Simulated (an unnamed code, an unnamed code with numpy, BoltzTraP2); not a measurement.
# CdF2: band edges, effective masses and transport, part 3 of 3

How do electrons and holes move in CdF2? Find the band edges, their curvature and the transport coefficients against doping.

unnamed code; DFT LDA, scalar-relativistic, plane waves, PAW.

So far, gap on the ground-state mesh (eV): step 2 (a first look on a coarse mesh) 2.83; step 3 (relaxation) 2.99; step 5 (bands over the whole zone) 2.99; step 8 (effective masses) 2.99. Also hole density-of-states mass at 300 K (m_e): step 9 (Boltzmann transport at constant relaxation time) 11.1.

**10. The same bands in BoltzTraP2 (continued)**

Resolved: 1.6 or more steps of the interpolation mesh to the thermal or Fermi wavevector, and some 400 points in the thermal shell; interpolated between the rows of .condtens and .halltens to the stated doping; x, y and z agree. Transport, by row, the first 40 of 48 rows:

```
T (K)  doping (cm^-3, + holes)  mu - E_VBM (eV)  S x (uV/K)  sigma/tau x (1/(Ω m s))  kappa_e/tau x (W/(m K s))  R_H xyz, B along z (cm³/C)  resolved by the mesh
  200                 -1.00e21            3.839       -24.3                  5.61e19                    2.87e14                     -0.0063                    no
  200                 -3.00e20            3.403       -25.4                  2.05e19                    9.22e13                     -0.0199                    no
  200                 -1.00e20            3.196       -40.3                  7.75e18                    2.80e13                     -0.0566                    no
  200                 -3.00e19            3.084       -85.9                  2.24e18                    9.91e12                      -0.203                    no
  200                 -1.00e19            3.033        -144                  7.63e17                    2.94e12                      -0.608                    no
  200                 -1.00e18            2.975      -314.6                  7.22e16                    3.03e11                       -6.49                    no
  200                  1.00e18           0.1068       747.2                  9.61e15                    3.55e10                        5.44                   yes
  200                  1.00e19            0.067         549                  9.61e16                    3.57e11                       0.544                   yes
  200                  3.00e19           0.0478       454.8                  2.88e17                    1.07e12                       0.181                   yes
  200                  1.00e20           0.0261       352.5                  9.59e17                    3.58e12                      0.0543                   yes
  200                  3.00e20           0.0048       261.6                  2.86e18                    1.08e13                       0.018                   yes
  200                  1.00e21          -0.0239       169.5                  9.36e18                    3.65e13                     0.00533                   yes
  400                 -1.00e21            3.835         -22                  5.69e19                    5.48e14                    -0.00621                   yes
  400                 -3.00e20            3.399       -37.7                  1.97e19                    1.85e14                     -0.0207                    no
  400                 -1.00e20            3.191       -69.5                  7.00e18                    6.24e13                     -0.0624                    no
  400                 -3.00e19            3.073      -132.8                  2.21e18                    1.76e13                      -0.204                    no
  400                 -1.00e19            3.011      -215.1                  7.44e17                    5.56e12                      -0.615                    no
  400                 -1.00e18            2.919      -406.7                  7.39e16                    5.42e11                       -6.23                    no
  400                  1.00e18           0.2521       834.6                  8.56e15                    5.13e10                        5.53                   yes
  400                  1.00e19           0.1727       636.4                  8.56e16                    5.16e11                       0.553                   yes
  400                  3.00e19           0.1346       541.8                  2.57e17                    1.55e12                       0.184                   yes
  400                  1.00e20           0.0926       438.5                  8.54e17                    5.17e12                      0.0553                   yes
  400                  3.00e20           0.0533       344.8                  2.55e18                    1.55e13                      0.0184                   yes
  400                  1.00e21           0.0067       244.3                  8.33e18                    5.10e13                     0.00554                   yes
  600                 -1.00e21            3.832       -26.5                  5.67e19                    8.18e14                    -0.00623                   yes
  600                 -3.00e20            3.395       -52.9                  1.95e19                    2.72e14                     -0.0208                   yes
  600                 -1.00e20            3.183       -99.1                  6.92e18                    8.94e13                     -0.0626                    no
  600                 -3.00e19            3.055      -176.2                  2.16e18                    2.53e13                      -0.207                    no
  600                 -1.00e19            2.978      -262.9                  7.28e17                    8.11e12                      -0.619                   yes
  600                 -1.00e18            2.849      -457.6                  7.30e16                    7.94e11                        -6.2                   yes
  600                  1.00e18           0.4127       877.5                  7.41e15                    5.65e10                        6.11                   yes
  600                  1.00e19           0.2936       679.3                  7.41e16                    5.71e11                        0.61                   yes
  600                  3.00e19           0.2367       584.7                  2.22e17                    1.72e12                       0.203                   yes
  600                  1.00e20            0.174       481.1                  7.39e17                    5.72e12                      0.0611                   yes
  600                  3.00e20           0.1161       386.8                  2.21e18                    1.71e13                      0.0204                   yes
  600                  1.00e21           0.0499       284.3                  7.23e18                    5.67e13                     0.00619                   yes
  800                 -1.00e21            3.829         -34                  5.65e19                    1.08e15                    -0.00624                   yes
  800                 -3.00e20            3.388       -69.1                  1.94e19                    3.50e14                     -0.0208                   yes
  800                 -1.00e20            3.171      -125.2                  6.86e18                    1.14e14                     -0.0626                   yes
  800                 -3.00e19             3.03        -210                  2.12e18                    3.26e13                      -0.208                   yes
```

Where its mesh resolves the carriers it lies within 2 µV/K of the own sums, in the mean over directions.

**11. Transport again, with the gap or the interpolation changed**

Another number of star functions tests whether the interpolation has settled.

This step: DFT LDA, scalar-relativistic, plane waves, PAW (unnamed code with numpy post-processing).

Mean of the diagonal. Seebeck coefficient against n-type doping:

```csv
n-type doping (cm^-3),300 K (μV/K),600 K (μV/K),900 K (μV/K)
1.0e17,-565,-655,-708
1.0e18,-368,-457,-510
3.0e18,-275,-363,-416
1.0e19,-,-263,-314
3.0e19,-106,-177,-225
1.0e20,-52.3,-99,-137
3.0e20,-27.2,-52.2,-76.6
1.0e21,-14.4,-25.3,-
```

Mean of the diagonal. The Seebeck coefficient by p-type doping:

```csv
p-type doping (cm^-3),300 K (μV/K),600 K (μV/K),900 K (μV/K)
1.0e17,1000,1076,1118
1.0e18,801,878,919
3.0e18,706,783,825
1.0e19,603,679,721
3.0e19,508,585,626
1.0e20,405,481,523
3.0e20,312,387,428
1.0e21,214,284,325
```

Settings: bands on 18×18×18 points, 529 star functions (2 a point), sums on 81×81×81; no shift of the gap.

For p-type 1e18 cm⁻³ at 900 K the Seebeck coefficient goes from 919 to 919 µV/K.

**12. Summary of results**

| Quantity | Value |
| --- | --- |
| gap | 2.992 eV, indirect |
| valence-band maximum | W |
| conduction-band minimum | Γ |
| electron masses (mₑ) | 0.369, 0.369, 0.369 |
| hole masses (mₑ) | 2.17, 2.17, 6.47 |
| hole valleys | 6 |
| Seebeck coefficient at 300 K, n-type 1e19 cm⁻³ (x, y, z) | -180, -180, -180 µV/K |
| Seebeck coefficient at 300 K, p-type 1e19 cm⁻³ (x, y, z) | 603, 603, 603 µV/K |

What this shows: CdF2 has an indirect gap of 2.99 eV at this level, from W to Γ, with conductivity masses of 0.37 mₑ (from the curvature) for electrons and 2.8 mₑ for holes. The conduction valley is nearly isotropic. At 1e20 cm⁻³ and 300 K the power factor over τ is larger for holes, by a factor of 7.8; equal relaxation times are assumed, which favours heavy bands. BoltzTraP2 and the finer own interpolation differ by 0 µV/K in the median over 10 shared points, 1 at most. Between 1e17 and 1e18 cm⁻³ the Seebeck coefficient of holes falls by 198 µV/K, the (k/e) ln 10 = 198 µV/K a decade of a non-degenerate gas. Semilocal functionals usually give gaps that are too small, and light masses that are too light along with them. Spin–orbit coupling is left out, which can shift and split bands of the heavier elements. Heavy hole masses rest on level differences of a few meV, which the changing plane-wave count disturbs at this cutoff; they can be off by a quarter.

Wall times in the study that this comes from, which may hold more runs than are used here (LDA, CdF2, 3 atoms), all on 2 threads of Arm Neoverse V2, shared host:

| program | run | k-mesh | cutoff | dense mesh | wall time |
| --- | --- | --- | --- | --- | --- |
| unnamed code | cell relaxation | 8×8×8 | 420 eV | – | 1.8 s |
| unnamed code | SCF, dense-mesh levels and bands, from a saved state | 8×8×8 | 420 eV | 18×18×18 | 3.4 s |
| BoltzTraP2 | BoltzTraP2 interpolation and integration | – | – | 18×18×18 | 5.8 s |

[Launcher and loader lines and one remark on files are left out of these logs.]

[Logs are printed without paths, hosts, clocks, repeated set-up lines and the standing remarks that a program may print on its own settings, such as how far it seeks lower states.]

[Hosts, paths, dates, database ids (printed as entryN), source tags and the programs' standing remarks are cut or masked in the printed files.]
